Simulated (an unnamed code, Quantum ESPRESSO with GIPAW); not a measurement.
# Working through the 13C shielding tensor of Al5C3N

A GIPAW calculation (PBEsol, plane-wave PAW, Quantum ESPRESSO with GIPAW in a patched development version; no macroscopic shape term) gives this shielding tensor, in ppm and Cartesian axes, for one C site of Al5C3N (atom 15; CAl5; site symmetry 3m):

```
     89.21        0.00        0.00
      0.00       89.21        0.00
      0.00        0.00      113.41
```

The cell is the P6_3/mmc form of a database entry, atoms relaxed, static and at 0 K.

Reference lines, from the same functional and files: 13C: δ = (162.2 − σ), zero at TMS, fitted to 6 measured values, from C, KHCO3, Li2CO3, MgCO3, Na2CO3 and SiC, with a scatter of 0.77 ppm r.m.s., on σ without the shape term. Kinds of site that fitted badly were split off after the misses were seen, so the scatter is that of the points kept.

**Task.** Find the isotropic shielding, the principal values, span and skew, and the reduced anisotropy and asymmetry, and turn them into shifts.

1. The isotropic value is a third of the trace: (89.21 + 89.21 + 113.41) / 3 = 97.3 ppm.

2. Line positions depend to first order on the symmetric part alone, (σ + σᵀ)/2, which here differs from the tensor by rounding at most. Less the isotropic value it is

```
     -8.07        0.00        0.00
      0.00       -8.07        0.00
      0.00        0.00       16.13
```

3. For this traceless matrix D, let p = tr(D²)/6 = 65.07 and q = det(D)/2 = 524.9. With φ = arccos(q / p^(3/2)) / 3 = 0.00°, the eigenvalues are 2√p cos(φ + 120°·m): 16.1, -8.1 and -8.1. So σ11 = 89.2, σ22 = 89.2 and σ33 = 113.4 ppm.

4. Span Ω = σ33 − σ11 = 24.2 ppm. Skew κ = 3(σ_iso − σ22)/Ω = 1.00.

5. In the Haeberlen order, zz is the value farthest from σ_iso (113.4), yy the nearest (89.2). The reduced anisotropy is σ_zz − σ_iso = 16.1 ppm and η = (σ_yy − σ_xx)/(σ_zz − σ_iso) = 0.00. η = 0 and κ = ±1 follow from the axis through the site.

6. On the shift scale δ = (162.2 − σ): δ_iso = 65.0 ppm, δ11 = 73.0, δ22 = 73.0, δ33 = 48.8 ppm. From the shielding alone, a static powder pattern of a rigid site has its edges at δ11 and δ33 and its peak at δ22. The line's scatter, 0.77 ppm, is the least error to expect on δ_iso.

Wall times in the study that this comes from, which may hold more runs than are used here (PBEsol, Al5C3N, 18 atoms, k-mesh 10×10×2, cutoff 55 Ry), all on 4 MPI ranks of Arm Neoverse V1, shared host:

| program | run | wall time |
| --- | --- | --- |
| Quantum ESPRESSO | SCF | 2.7 min |
| Quantum ESPRESSO's gipaw.x | NMR shieldings | 30 min |

Each time is that of one step. Some steps read the files of earlier runs, which need not all be listed here.

[Banner, clock, file and message-heading lines were taken out of the pw.x and gipaw.x logs.]

[Logs are printed without paths, hosts, clocks, repeated set-up lines and the standing remarks that a program may print on its own settings, such as how far it seeks lower states.]

[Hosts, paths, dates, database ids (printed as entryN), source tags and the programs' standing remarks are cut or masked in the printed files.]

[This study's Quantum ESPRESSO runs used a patched development version (8.0dev).]
